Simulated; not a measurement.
Wanted: a high index at 1550 nm with the onset over 1.2 eV, as computed with an electronic-structure code, r2SCAN, independent particles, without spin-orbit coupling.

Which candidate fits best?
A. NaI (Fm-3m)
B. KF (Fm-3m)
C. Al2O3 (R-3c)
D. BeTe (F-43m)
E. ZnO (P6_3mc)

D. BeTe: onset 3.97 eV, n(1550 nm) = 2.71, ε∞ 7.24; Al2O3: onset 7.15 eV, n(1550 nm) = 1.75, ε∞ 3.06/3.02; KF: onset 6.83 eV, n(1550 nm) = 1.42, ε∞ 2.01; NaI: onset 4.43 eV, n(1550 nm) = 1.86, ε∞ 3.42; ZnO: onset 1.26 eV, n(1550 nm) = 2.14, ε∞ 4.37/4.40. Onset means α over 10⁴ cm⁻¹ along the first axis, or the direct gap if that lies higher, at a semilocal gap, which is as a rule too small; an indirect gap lets a real crystal absorb weakly lower down.

Wall times in the study that this comes from, which may hold more runs than are used here, on shared hosts:

| run | level | formula | atoms | k-mesh | cutoff | dense mesh | hardware | wall time |
| --- | --- | --- | --- | --- | --- | --- | --- | --- |
| SCF and bands | PBE | Al2O3 | 10 | 6×6×6 | 420 eV | – | 4 threads of Arm Neoverse V1 | 3.4 s |
| SCF and optical response | r2SCAN | Al2O3 | 10 | 6×6×6 | 500 eV | 6×6×6 | 4 threads of Arm Neoverse V1 | 43 s |
| SCF and bands | PBE | KF | 2 | 7×7×7 | 420 eV | – | 2 threads of Intel Xeon Platinum 8488C (Sapphire Rapids) | 1.5 s |
| SCF and optical response | r2SCAN | KF | 2 | 7×7×7 | 500 eV | 10×10×10 | 2 threads of Intel Xeon Platinum 8488C (Sapphire Rapids) | 12 s |
| SCF and bands | PBE | NaI | 2 | 6×6×6 | 420 eV | – | 4 threads of Arm Neoverse V2 | 1.3 s |
| SCF and optical response | r2SCAN | NaI | 2 | 6×6×6 | 500 eV | 8×8×8 | 4 threads of Arm Neoverse V2 | 11 s |
| SCF and bands | PBE | ZnO | 4 | 8×8×5 | 420 eV | – | 4 threads of Arm Neoverse V1 | 5.2 s |
| SCF and optical response | r2SCAN | ZnO | 4 | 8×8×5 | 500 eV | 9×9×5 | 4 threads of Arm Neoverse V1 | 53 s |
| SCF and bands | r2SCAN | BeTe | 2 | 8×8×8 | 500 eV | – | 4 threads of Intel Xeon at 2.70GHz | 2.8 s |
| SCF and optical response | r2SCAN | BeTe | 2 | 8×8×8 | 500 eV | 8×8×8 | 4 threads of Intel Xeon at 2.70GHz | 7.8 s |
